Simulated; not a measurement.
# Charge state 0 of Zn_i (6-fold void) in ZnO (P6_3mc)

Wanted: the geometry of Zn_i (6-fold void) at charge 0 in ZnO (P6_3mc), and the states that it brings. We take a cell of 72 host atoms with 1 Zn put in.

Method: plane-wave PAW DFT, r2SCAN; relaxation and single points of a defect supercell.

## (1) The structure

The cell holds 73 atoms: 37 Zn and 36 O. Cell: a = 9.705 Å, b = 9.705 Å, c = 10.424 Å, α = 90.0°, β = 90.0°, γ = 120.0°. It derives from ZnO (space group P6_3mc). Nearest the centre at fractional (0.667, 0.667, 0.095): Zn73 at 0.00 Å, O68 at 2.11 Å, O60 at 2.11 Å, Zn66 at 2.11 Å, O36 at 2.11 Å, Zn58 at 2.11 Å, Zn34 at 2.11 Å, Zn65 at 2.47 Å.

The host's dielectric constants go in as inputs: (5.30, 5.30, 5.34) for the electrons alone, (10.07, 10.07, 10.93) with the ions, from a response run on this crystal (DFPT, PBEsol) at that run's own cell.

The cell's shortest repeat is 9.7 Å.

## (2) Relaxation, r2SCAN

Each atom starts 0.05 Å or so off its site in a random direction: a symmetric start keeps its symmetry, and would miss off-centre moves and Jahn–Teller distortions. Forces are taken at one point at (¼, ¼, ¼).

q0.relax/input.yaml

```yaml
crystal:
  lattice:
    - [9.70468648, 0.0, 0.0]
    - [-4.85234324, 8.40450503, 0.0]
    - [0.0, 0.0, 10.424417]
  atoms:
    - { symbol: Zn, position: [0.22222222, 0.11111111, 0.25020876] }
    - { symbol: Zn, position: [0.11111111, 0.22222222, 0.00020876] }
    - { symbol: O, position: [0.22222222, 0.11111111, 0.43994624] }
    - { symbol: O, position: [0.11111111, 0.22222222, 0.18994624] }
    - { symbol: Zn, position: [0.22222222, 0.11111111, 0.75020876] }
    - { symbol: Zn, position: [0.11111111, 0.22222222, 0.50020876] }
    - { symbol: O, position: [0.22222222, 0.11111111, 0.93994624] }
    - { symbol: O, position: [0.11111111, 0.22222222, 0.68994624] }
    - { symbol: Zn, position: [0.22222222, 0.44444444, 0.25020876] }
    - { symbol: Zn, position: [0.11111111, 0.55555556, 0.00020876] }
    - { symbol: O, position: [0.22222222, 0.44444444, 0.43994624] }
    - { symbol: O, position: [0.11111111, 0.55555556, 0.18994624] }
    - { symbol: Zn, position: [0.22222222, 0.44444444, 0.75020876] }
    - { symbol: Zn, position: [0.11111111, 0.55555556, 0.50020876] }
    - { symbol: O, position: [0.22222222, 0.44444444, 0.93994624] }
    - { symbol: O, position: [0.11111111, 0.55555556, 0.68994624] }
    - { symbol: Zn, position: [0.22222222, 0.77777778, 0.25020876] }
    - { symbol: Zn, position: [0.11111111, 0.88888889, 0.00020876] }
    - { symbol: O, position: [0.22222222, 0.77777778, 0.43994624] }
    - { symbol: O, position: [0.11111111, 0.88888889, 0.18994624] }
    - { symbol: Zn, position: [0.22222222, 0.77777778, 0.75020876] }
    - { symbol: Zn, position: [0.11111111, 0.88888889, 0.50020876] }
    - { symbol: O, position: [0.22222222, 0.77777778, 0.93994624] }
    - { symbol: O, position: [0.11111111, 0.88888889, 0.68994624] }
    - { symbol: Zn, position: [0.55555556, 0.11111111, 0.25020876] }
    - { symbol: Zn, position: [0.44444444, 0.22222222, 0.00020876] }
    - { symbol: O, position: [0.55555556, 0.11111111, 0.43994624] }
    - { symbol: O, position: [0.44444444, 0.22222222, 0.18994624] }
    - { symbol: Zn, position: [0.55555556, 0.11111111, 0.75020876] }
    - { symbol: Zn, position: [0.44444444, 0.22222222, 0.50020876] }
    - { symbol: O, position: [0.55555556, 0.11111111, 0.93994624] }
    - { symbol: O, position: [0.44444444, 0.22222222, 0.68994624] }
    - { symbol: Zn, position: [0.55555556, 0.44444444, 0.25020876] }
    - { symbol: Zn, position: [0.44444444, 0.55555556, 0.00020876] }
    - { symbol: O, position: [0.55555556, 0.44444444, 0.43994624] }
    - { symbol: O, position: [0.44444444, 0.55555556, 0.18994624] }
    - { symbol: Zn, position: [0.55555556, 0.44444444, 0.75020876] }
    - { symbol: Zn, position: [0.44444444, 0.55555556, 0.50020876] }
    - { symbol: O, position: [0.55555556, 0.44444444, 0.93994624] }
    - { symbol: O, position: [0.44444444, 0.55555556, 0.68994624] }
    - { symbol: Zn, position: [0.55555556, 0.77777778, 0.25020876] }
    - { symbol: Zn, position: [0.44444444, 0.88888889, 0.00020876] }
    - { symbol: O, position: [0.55555556, 0.77777778, 0.43994624] }
    - { symbol: O, position: [0.44444444, 0.88888889, 0.18994624] }
    - { symbol: Zn, position: [0.55555556, 0.77777778, 0.75020876] }
    - { symbol: Zn, position: [0.44444444, 0.88888889, 0.50020876] }
    - { symbol: O, position: [0.55555556, 0.77777778, 0.93994624] }
    - { symbol: O, position: [0.44444444, 0.88888889, 0.68994624] }
    - { symbol: Zn, position: [0.88888889, 0.11111111, 0.25020876] }
    - { symbol: Zn, position: [0.77777778, 0.22222222, 0.00020876] }
    - { symbol: O, position: [0.88888889, 0.11111111, 0.43994624] }
    - { symbol: O, position: [0.77777778, 0.22222222, 0.18994624] }
    - { symbol: Zn, position: [0.88888889, 0.11111111, 0.75020876] }
    - { symbol: Zn, position: [0.77777778, 0.22222222, 0.50020876] }
    - { symbol: O, position: [0.88888889, 0.11111111, 0.93994624] }
    - { symbol: O, position: [0.77777778, 0.22222222, 0.68994624] }
    - { symbol: Zn, position: [0.88888889, 0.44444444, 0.25020876] }
    - { symbol: Zn, position: [0.77777778, 0.55555556, 0.00020876] }
    - { symbol: O, position: [0.88888889, 0.44444444, 0.43994624] }
    - { symbol: O, position: [0.77777778, 0.55555556, 0.18994624] }
    - { symbol: Zn, position: [0.88888889, 0.44444444, 0.75020876] }
    - { symbol: Zn, position: [0.77777778, 0.55555556, 0.50020876] }
    - { symbol: O, position: [0.88888889, 0.44444444, 0.93994624] }
    - { symbol: O, position: [0.77777778, 0.55555556, 0.68994624] }
    - { symbol: Zn, position: [0.88888889, 0.77777778, 0.25020876] }
    - { symbol: Zn, position: [0.77777778, 0.88888889, 0.00020876] }
    - { symbol: O, position: [0.88888889, 0.77777778, 0.43994624] }
    - { symbol: O, position: [0.77777778, 0.88888889, 0.18994624] }
    - { symbol: Zn, position: [0.88888889, 0.77777778, 0.75020876] }
    - { symbol: Zn, position: [0.77777778, 0.88888889, 0.50020876] }
    - { symbol: O, position: [0.88888889, 0.77777778, 0.93994624] }
    - { symbol: O, position: [0.77777778, 0.88888889, 0.68994624] }
    - { symbol: Zn, position: [0.666667, 0.666667, 0.095078] }
  host:
    repeats: [3, 3, 2]
    atoms:
      - { symbol: Zn, position: [0.66666667, 0.33333333, 0.50041752] }
      - { symbol: Zn, position: [0.33333333, 0.66666667, 0.00041752] }
      - { symbol: O, position: [0.66666667, 0.33333333, 0.87989248] }
      - { symbol: O, position: [0.33333333, 0.66666667, 0.37989248] }
basis:
  ecutwfc: 500
  xc_grid: 2
hamiltonian:
  xc: r2scan
  pseudopotentials: { kind: paw, paw: { folder: soft_1 } }
kpoints:
  mp_grid: { grid: [1, 1, 1], shift: [0.25, 0.25, 0.25] }
scf:
  occupations: { method: fixed }
  max_iter: 60
output:
  forces: true
  charged_corrections:
    epsilon: [5.3, 5.3, 5.34]
    static_epsilon: [10.07, 10.07, 10.93]
    defect_position: [0.666667, 0.666667, 0.095078]
relax:
  f_tol: 0.02
  max_steps: 80
  random_displacement: { amplitude: 0.05, seed: 2136 }
checkpoint:
  write: "../q0.relax.run"
  compress: false
  write_wavefunctions: true
  write_every: 100000
```

On the command line:

```console
dft run input.yaml --threads 4 --pin off --max-ram 15073MiB --backend cpu --events-out ev --progress --plain --runs-dir out
```

Numbers of over 12 decimals in the logs are rounded to 6 here.

Log:

```text
[... repeated set-up lines and file paths are left out, and long positions are rounded to six places ...]
Engine: dft, aarch64-unknown-linux-gnu
Pseudopotentials: kind: paw
Pseudopotential: Zn, paw, valence charge 12, recommended cutoff 500 eV (meta_gga), soft_1/Zn.paw
Pseudopotential: O, paw, valence charge 6, recommended cutoff 500 eV (meta_gga), soft_1/O.paw
Functional definition: r2SCAN
  parameter k0 = 0.174
  parameter k1 = 0.065
  parameter a1 = 4.9479
  exchange = r2scan_x(k0 = k0, k1 = k1, a1 = a1)
  correlation = r2scan_c
Crystal: 73 atoms, lattice volume = 850.248 Å³
Basis set: ecut = 500 eV, 21561 PW (Γ), exchange–correlation on 144×144×160 points (8 copies of the dense FFT grid, shifted against one another)
Bands: 403, of which v1, the nominal top of the filled ones, is band 330 counted from 1 (329 counted from 0)
Symmetry: 1 space group operations
k-points: 1
Non-local potential: Zn, projectors of the file, l = 0: 2, l = 1: 2, l = 2: 3, l = 3: 1
Non-local potential: O, projectors of the file, l = 0: 2, l = 1: 2, l = 2: 1
PAW form: soft (Blöchl's): semilocal exchange-correlation on the pseudo side does not see the compensation charge
PAW frozen core: Zn, regenerated for the run's functional (the file was generated under x = pbe(κ = 0.804, μ = 0.219515), c = pbe(β = 0.066725))
PAW frozen core: O, regenerated for the run's functional (the file was generated under x = pbe(κ = 0.804, μ = 0.219515), c = pbe(β = 0.066725))
PAW one-centre angular grid: Zn, 590 points (default); XC on 160 Gauss nodes
PAW one-centre angular grid: O, 302 points (default); XC on 160 Gauss nodes
Initial density: superposition of atomic densities (chi_scale 0.1, normalization cell, long waves kept (reshape's long-wave potential 0.35 eV rms))
Initial wavefunctions: pseudopotential atomic-orbital guess
Functional: x = r2scan, c = r2scan; τ floored in thin density (d = 2e-4 eV/Å³)
SCF iter   1: F=—  HF=-143555.087739 eV  |F-HF|=—  |Δ(HF+E_count)|=         —  Δρ=1.23e-1  dr2=7.22e1  dr2_τ=1.55e0  ethr=3.10e-3  ⟨swp⟩=5.0  Hψ=1503  notcnv=0  defer=70
preconditioner: auto → Resta (q_TF=auto, 2.616 Å⁻¹)  ε∞=5.8  [insulator: Δε(μ)=1.414 eV  Ē_g=14.900 eV  n_scr=242 (ndim 8)  ℏωp=32.7 eV  f_vac=0.000  ε∞_Penn≈5.8]
SCF iter   2: F=—  HF=-143537.600545 eV  |F-HF|=—  |Δ(HF+E_count)|=    1.75e1  Δρ=2.96e-2  dr2=7.08e0  dr2_τ=3.12e-1  ethr=3.10e-3  ⟨swp⟩=3.0  Hψ=742  notcnv=0  defer=71
SCF iter   3: F=—  HF=-143536.760462 eV  |F-HF|=—  |Δ(HF+E_count)|=   8.40e-1  Δρ=2.12e-2  dr2=3.17e0  dr2_τ=6.89e-2  ethr=1.07e-3  ⟨swp⟩=2.0  Hψ=737  notcnv=0  defer=70
SCF iter   4: F=—  HF=-143536.749163 eV  |F-HF|=—  |Δ(HF+E_count)|=   1.13e-2  Δρ=8.22e-3  dr2=2.64e-1  dr2_τ=1.16e-2  ethr=4.80e-4  ⟨swp⟩=3.0  Hψ=634  notcnv=0  defer=71
SCF iter   5: F=—  HF=-143536.963880 eV  |F-HF|=—  |Δ(HF+E_count)|=   2.15e-1  Δρ=3.76e-3  dr2=1.11e-1  dr2_τ=7.63e-3  ethr=4.01e-5  ⟨swp⟩=3.0  Hψ=737  notcnv=0  defer=71
SCF iter   6: F=—  HF=-143536.933169 eV  |F-HF|=—  |Δ(HF+E_count)|=   3.07e-2  Δρ=1.39e-3  dr2=9.97e-3  dr2_τ=1.16e-4  ethr=1.69e-5  ⟨swp⟩=2.0  Hψ=660  notcnv=0  defer=71
SCF iter   7: F=—  HF=-143536.937698 eV  |F-HF|=—  |Δ(HF+E_count)|=   4.53e-3  Δρ=6.40e-4  dr2=2.29e-3  dr2_τ=1.54e-4  ethr=1.51e-6  ⟨swp⟩=2.0  Hψ=668  notcnv=0  defer=71
SCF iter   8: F=—  HF=-143536.937129 eV  |F-HF|=—  |Δ(HF+E_count)|=   5.69e-4  Δρ=2.08e-4  dr2=2.60e-4  dr2_τ=1.13e-5  ethr=3.47e-7  ⟨swp⟩=2.0  Hψ=667  notcnv=0  defer=71
SCF iter   9: F=—  HF=-143536.937153 eV  |F-HF|=—  |Δ(HF+E_count)|=   2.41e-5  Δρ=8.22e-5  dr2=5.09e-5  dr2_τ=3.07e-6  ethr=3.94e-8  ⟨swp⟩=2.0  Hψ=666  notcnv=0  defer=71
SCF iter  10: F=—  HF=-143536.937147 eV  |F-HF|=—  |Δ(HF+E_count)|=   5.98e-6  Δρ=4.20e-5  dr2=1.21e-5  dr2_τ=1.10e-6  ethr=1.52e-9  ⟨swp⟩=5.0  Hψ=1397  notcnv=0
SCF iter  11: F=-143536.937145 eV  HF=-143536.937146 eV  |F-HF|=1.37e-6  |Δ(HF+E_count)|=   7.25e-7  Δρ=2.03e-5  dr2=1.88e-6  dr2_τ=6.51e-8  ethr=1.52e-9  ⟨swp⟩=4.0  Hψ=1360  notcnv=0
SCF 1 converged in 11 iterations: F = -143536.937145 eV  dr2 = 1.88e-6
  greatest PAW one-centre occupation: 0.990 electrons in one spin orbital (limit 2), on the Zn atom at site 72 (counted from 0), in its partial waves of l = 2
relax step   1: F+E_penalty+E_count = -143536.93714460 eV  Δ(F+E_penalty+E_count) = +0.000e0 eV  max|allowed force component| = 3.996e0 eV/Å  Δτ_max = 0.0000 Å  (11 SCF iters, dr2 threshold 1.00e-5 eV, accepted)
[... the SCF cycles and remarks between the steps are left out from here to the last step ...]
relax step   2: F+E_penalty+E_count = -143538.63080315 eV  Δ(F+E_penalty+E_count) = -1.694e0 eV  max|allowed force component| = 2.163e0 eV/Å  Δτ_max = 0.1054 Å  (7 SCF iters, dr2 threshold 1.00e-4 eV, accepted)
relax step   3: F+E_penalty+E_count = -143539.77037980 eV  Δ(F+E_penalty+E_count) = -1.140e0 eV  max|allowed force component| = 1.583e-1 eV/Å  Δτ_max = 0.1576 Å  (7 SCF iters, dr2 threshold 1.00e-4 eV, accepted)
relax step   4: F+E_penalty+E_count = -143539.78194684 eV  Δ(F+E_penalty+E_count) = -1.157e-2 eV  max|allowed force component| = 1.058e-1 eV/Å  Δτ_max = 0.0499 Å  (7 SCF iters, dr2 threshold 1.57e-6 eV, accepted)
relax step   5: F+E_penalty+E_count = -143539.78463215 eV  Δ(F+E_penalty+E_count) = -2.685e-3 eV  max|allowed force component| = 4.078e-2 eV/Å  Δτ_max = 0.0259 Å  (7 SCF iters, dr2 threshold 7.00e-7 eV, accepted)
relax step   6: F+E_penalty+E_count = -143539.78350982 eV  Δ(F+E_penalty+E_count) = +1.122e-3 eV  max|allowed force component| = 3.543e-2 eV/Å  Δτ_max = 0.0257 Å  (7 SCF iters, rejected (line search))
relax step   7: F+E_penalty+E_count = -143539.78511047 eV  Δ(F+E_penalty+E_count) = -4.783e-4 eV  max|allowed force component| = 2.161e-2 eV/Å  Δτ_max = 0.0128 Å  (7 SCF iters, accepted)
SCF iter   1: F=—  HF=-143539.783906 eV  |F-HF|=—  |Δ(HF+E_count)|=         —  Δρ=4.88e-4  dr2=1.90e-3  dr2_τ=6.26e-3  ethr=1.11e-6  ⟨swp⟩=5.0  Hψ=914  notcnv=0  defer=71
SCF iter   2: F=—  HF=-143539.784719 eV  |F-HF|=—  |Δ(HF+E_count)|=   8.13e-4  Δρ=2.40e-4  dr2=3.46e-4  dr2_τ=1.21e-5  ethr=2.88e-7  ⟨swp⟩=2.0  Hψ=771  notcnv=0  defer=71
SCF iter   3: F=—  HF=-143539.784715 eV  |F-HF|=—  |Δ(HF+E_count)|=   4.48e-6  Δρ=7.52e-5  dr2=4.78e-5  dr2_τ=4.74e-6  ethr=5.24e-8  ⟨swp⟩=2.0  Hψ=666  notcnv=0  defer=67
SCF iter   4: F=—  HF=-143539.785410 eV  |F-HF|=—  |Δ(HF+E_count)|=   6.96e-4  Δρ=2.51e-5  dr2=3.73e-6  dr2_τ=3.12e-7  ethr=7.25e-9  ⟨swp⟩=2.0  Hψ=666  notcnv=0  defer=67
SCF iter   5: F=—  HF=-143539.785411 eV  |F-HF|=—  |Δ(HF+E_count)|=   8.40e-7  Δρ=8.93e-6  dr2=6.56e-7  dr2_τ=2.30e-8  ethr=5.65e-10  ⟨swp⟩=2.0  Hψ=666  notcnv=0  defer=67
SCF iter   6: F=—  HF=-143539.785411 eV  |F-HF|=—  |Δ(HF+E_count)|=   3.82e-8  Δρ=4.94e-6  dr2=2.03e-7  dr2_τ=7.45e-9  ethr=9.94e-11  ⟨swp⟩=2.0  Hψ=666  notcnv=0  defer=67
SCF iter   7: F=-143539.785411 eV  HF=-143539.785411 eV  |F-HF|=2.33e-10  |Δ(HF+E_count)|=   3.34e-8  Δρ=1.85e-6  dr2=2.37e-8  dr2_τ=6.00e-10  ethr=1.52e-11  ⟨swp⟩=4.0  Hψ=1361  notcnv=0
SCF 8 converged in 7 iterations: F = -143539.785411 eV  dr2 = 2.37e-8
relax step   8: F+E_penalty+E_count = -143539.78541117 eV  Δ(F+E_penalty+E_count) = -3.007e-4 eV  max|allowed force component| = 7.169e-3 eV/Å  Δτ_max = 0.0059 Å  (7 SCF iters, accepted)
NSCF: frozen V_eff on 1 k-points
the band table was solved once a step of the walk had ended and its energy, with any forces and stress, was formed, with the checks that follow a solve (1549 applications of the Hamiltonian). They found nothing against the state; [...]
iter 1 solved again at ethr=3.62e-12 eV; its pass at ethr=3.10e-3 eV (dr2=2.39e-8 eV) is discarded
SCF iter   1: F=—  HF=-143539.785411 eV  |F-HF|=—  |Δ(HF+E_count)|=         —  Δρ=1.85e-6  dr2=2.37e-8  dr2_τ=6.00e-10  ethr=3.62e-12  ⟨swp⟩=3.0  Hψ=1504  notcnv=0
SCF iter   2: F=-143539.785411 eV  HF=-143539.785411 eV  |F-HF|=1.16e-10  |Δ(HF+E_count)|=   5.01e-9  Δρ=9.77e-7  dr2=9.44e-9  dr2_τ=1.44e-10  ethr=3.59e-12  ⟨swp⟩=4.0  Hψ=1032  notcnv=0
SCF 9 converged in 2 iterations: F = -143539.785411 eV  dr2 = 9.44e-9
NSCF: frozen V_eff on 1 k-points
the band table was solved once a step of the walk had ended and its energy, with any forces and stress, was formed, with the checks that follow a solve (1126 applications of the Hamiltonian). They found nothing against the state; [...]
SCF converged after 2 iterations
Free energy (F): -143539.785411 eV
Harris-Foulkes:  -143539.785411 eV  (|F-HF|=1.16e-10)
Internal energy: -143539.785411 eV  (E = F + TS)
E sigma→0 (E₀):  -143539.785411 eV
Fermi energy:    9.473942 eV
--- Per-component energies (eV) ---
  E_band       = 1019.711436
  E_kinetic    = 11505.899850
  E_local      = -81541.797397  (includes V_loc(G=0)·N_el)
  E_nonlocal   = 32634.489966
  E_hartree    = 30768.457017
  E_xc         = -5122.349239
  E_vxc        = -5547.615584  (∫ρ·V_xc dr)
  E_paw        = -76917.405678  (= ΣΔE_a)
  E_vpaw       = -17894.083060  (= ΣTr[D̂ρ^β])
  E_aug_tail   = 0.011815  (compensation charges beyond the density's cutoff)
  E_vtau       = 325.891045  (kinetic-family band-sum trace: ∫τ·v_τ [+ j·A + Jᵃ·Aᵃ] dr)
  E_ewald      = -54859.185041
  E_core_change = -7.906705  (= ΣΔE_core)
  E_smearing   = -0.000000  (= −TS)
  E_closure    = -0.000000  (closes the sum)
  Σ components = -143539.785411   (vs F -143539.785411, Δ=0.00e0)
--- Forces (eV/Å), atoms counted from 1 ---
  atom   1  Zn     0.00598139    -0.00221104     0.00284385
  atom   2  Zn     0.00142095    -0.00074688    -0.00411918
  [... 30 atoms left out ...]
  atom  33  Zn     0.00232546    -0.00254683     0.00539787
  atom  34  Zn    -0.00114209    -0.00146891    -0.00001499
  [... 1 atom left out ...]
  atom  36  O      0.00041761     0.00037416    -0.00474710
  [... 4 atoms left out ...]
  atom  41  Zn    -0.00520497     0.00251642     0.00610395
  [... 16 atoms left out ...]
  atom  58  Zn     0.00213665    -0.00125310     0.00087083
  [... 1 atom left out ...]
  atom  60  O     -0.00504190     0.00291982    -0.00546259
  [... 4 atoms left out ...]
  atom  65  Zn     0.00484850    -0.00175661     0.00569574
  atom  66  Zn     0.00010944     0.00392710    -0.00264156
  [... 1 atom left out ...]
  atom  68  O      0.00001723     0.00169855    -0.00706629
  [... 4 atoms left out ...]
  atom  73  Zn    -0.00001080    -0.00168486    -0.00226707
  max |Σ_I F_I| component: 2.90e-3 eV/Å
--- Band table (eV) ---
  k-point 0: bands = ["-11.9886", "-11.8560", "-11.7949", "-11.7475", [... 395 left out ...] "17.8546", "17.9255", "17.9994", "18.0688"]
--- Relaxed structure (8 steps of the walk, 7 accepted, 0 SCFs on fresh bases) ---
  F+E_penalty+E_count = -143539.78541117 eV   max|allowed force component| = 7.169e-3 eV/Å
  atoms:
    - { symbol: Zn, position: [0.221899, 0.112172, 0.250050] }
    - { symbol: Zn, position: [0.112614, 0.221953, 0.000350] }
    [... 30 atoms left out ...]
    - { symbol: Zn, position: [0.546698, 0.427370, 0.264149] }
    - { symbol: Zn, position: [0.430178, 0.548193, -0.018956] }
    [... 1 atom left out ...]
    - { symbol: O, position: [0.449172, 0.559244, 0.191931] }
    [... 4 atoms left out ...]
    - { symbol: Zn, position: [0.546176, 0.788204, 0.264700] }
    [... 16 atoms left out ...]
    - { symbol: Zn, position: [0.784971, 0.547845, -0.018146] }
    [... 1 atom left out ...]
    - { symbol: O, position: [0.775294, 0.558999, 0.191749] }
    [... 4 atoms left out ...]
    - { symbol: Zn, position: [0.907161, 0.787562, 0.264648] }
    - { symbol: Zn, position: [0.785732, 0.905171, -0.019416] }
    [... 1 atom left out ...]
    - { symbol: O, position: [0.775332, 0.885442, 0.192617] }
    [... 4 atoms left out ...]
    - { symbol: Zn, position: [0.666953, 0.668816, 0.111957] }
```

Elapsed: 4.4 min, on 4 threads of Arm Neoverse V2, shared host; peak memory 2.8 GiB; 17 min of CPU time.

The steps of the relaxation:

```
step  energy less that of the first step (eV)  largest force component (eV/Å)
   1                                   0.0000                          3.9957
   2                                  -1.6937                          2.1626
   3                                  -2.8332                          0.1583
   4                                  -2.8448                          0.1058
   5                                  -2.8475                          0.0408
   6                                  -2.8464                          0.0354
   7                                  -2.8480                          0.0216
   8                                  -2.8483                          0.0072
```

Relaxation step 6 was tried and not accepted.

The atoms that moved most (Å, from the sites as typed, ahead of the random displacement, the mean shift of all atoms taken out):

```
atom      dx      dy      dz  length
Zn66  -0.001   0.133  -0.198   0.238
Zn34  -0.102  -0.066  -0.193   0.228
Zn41  -0.141   0.084   0.158   0.227
Zn58   0.108  -0.069  -0.185   0.225
Zn65   0.131   0.078   0.157   0.219
Zn33  -0.002  -0.147   0.152   0.212
Zn73  -0.007   0.014   0.183   0.183
 O55   0.006   0.083  -0.055   0.100
```

The largest force component ends at 0.0072 eV/Å, within the tolerance of 0.02 eV/Å. The energy fell by 2.85 eV, counted from the randomly displaced start.

Neighbours of Zn73 at the end:

```
atom  distance (Å)
 O68         2.005
 O36         2.011
 O60         2.013
Zn66         2.413
Zn34         2.413
Zn58         2.424
Zn65         2.571
Zn41         2.571
Zn33         2.576
 O47         2.604
 O71         2.613
```

[end of part 1 of 2]

[Logs are printed without paths, hosts, clocks, repeated set-up lines and the standing remarks that a program may print on its own settings, such as how far it seeks lower states.]

[Hosts, paths, dates, database ids (printed as entryN), source tags and the programs' standing remarks are cut or masked in the printed files.]

[A defect's name tells the site on which it was built; relaxed atoms can leave that site.]

[For some hosts the program warned that the k-mesh of the response run may be too coarse for force constants and the static dielectric constant; such warnings are not shown here.]
